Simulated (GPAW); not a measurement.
# N K edge of Ca2NF (R-3m): cell size and cost

How large a supercell does the N K edge of Ca2NF (R-3m) need, and what does it cost? The absorber has 6 Ca at 2.40 Å (octahedral, site symmetry -3m).

The runs were made apart and are set side by side; the one with the holes farthest apart serves as the reference. All curves get a further Gaussian of 1.5 eV full width, so that line shapes and meshes matter less.

## Step 1: Cost and result by level

| run | hole distance (Å) | k mesh | core time | raw zero (eV) | zero less the added terms (eV) | r.m.s. from the reference after the best shift (%) |
| --- | --- | --- | --- | --- | --- | --- |
| GPAW LDA, 12 atoms | 6.1 | 4×4×4 | 5.7 min | 399.8 | 392.1 | 3 |
| GPAW LDA, 16 atoms | 7.1 | 4×4×4 | 19 min | 399.9 | 392.1 | - |

Times are from shared hosts. The zero: total-energy differences plus the lowest empty eigenvalue of the charged cell, less 7.8 eV, the free-atom term for the hole's spin; LDA puts this hole about 4 eV below PBE, itself good to a few eV.

```csv
E (eV),"GPAW LDA, 12 atoms","GPAW LDA, 16 atoms"
-2.00,0.00,0.00
-1.25,0.00,0.00
-0.50,0.02,0.02
0.25,0.10,0.11
1.00,0.34,0.37
1.75,0.82,0.89
2.50,1.46,1.55
3.25,2.01,2.04
4.00,2.20,2.17
4.75,2.10,2.14
5.50,2.08,2.11
6.25,1.80,1.66
7.00,1.19,1.05
7.75,0.84,0.80
8.50,0.85,0.87
9.25,0.96,1.03
10.00,0.99,1.06
10.75,0.94,0.94
11.50,0.89,0.85
12.25,0.89,0.85
13.00,0.88,0.85
13.75,0.79,0.76
14.50,0.66,0.63
15.25,0.55,0.54
16.00,0.49,0.49
16.75,0.46,0.47
17.50,0.47,0.48
18.25,0.53,0.56
19.00,0.66,0.69
19.75,0.85,0.86
20.50,1.05,1.06
21.25,1.23,1.22
22.00,1.34,1.31
22.75,1.33,1.30
23.50,1.21,1.19
24.25,1.02,1.01
25.00,0.81,0.82
25.75,0.65,0.66
26.50,0.57,0.58
27.25,0.56,0.57
28.00,0.60,0.60
```

## Step 2: Reading

The smallest cell differs from the reference by 3 % r.m.s. after a shift of 0.2 eV at 0.30 of its cost, so it already gives the shape. Its highest intensity below 16 eV lies at 3.9 eV against 3.9 eV. Whether the reference itself is converged wasn't tested.

 Lifetime broadening is put in by hand, and intensities beyond about 20 eV depend on it. Meshes are coarse enough for small ripples in Ca2NF (R-3m) and Ca2NF (R-3m). Some cells keep the holes under 6.5 Å apart, so shapes are probably not fully converged. The structures are entries of the Materials Project (computed), used as given.

Wall times in the study that this comes from, which may hold more runs than are used here (GPAW, LDA, Ca2NF, cutoff 500 eV), on shared hosts:

| run | atoms | k-mesh | spectrum's k-mesh | empty bands | core hole | hardware | wall time |
| --- | --- | --- | --- | --- | --- | --- | --- |
| SCF | 4 | 8×8×8 | – | – | – | 4 MPI ranks of Arm Neoverse V2 | 35 s |
| SCF | 16 | 3×3×3 | – | – | – | 4 MPI ranks of Arm Neoverse V2 | 45 s |
| core-level spectrum | 16 | 3×3×3 | 4×4×4 | 153 | FCH | 4 MPI ranks of Arm Neoverse V2 | 4.8 min |
| SCF | 4 | 8×8×8 | – | – | – | 4 MPI ranks of Intel Xeon Platinum 8488C (Sapphire Rapids) | 30 s |
| SCF | 12 | 3×3×3 | – | – | – | 4 MPI ranks of Intel Xeon Platinum 8488C (Sapphire Rapids) | 22 s |
| core-level spectrum | 12 | 3×3×3 | 4×4×4 | 116 | FCH | 4 MPI ranks of Intel Xeon Platinum 8488C (Sapphire Rapids) | 86 s |

[Logs are printed without paths, hosts, clocks, repeated set-up lines and the standing remarks that a program may print on its own settings, such as how far it seeks lower states.]

[Hosts, paths, dates, database ids (printed as entryN), source tags and the programs' standing remarks are cut or masked in the printed files.]
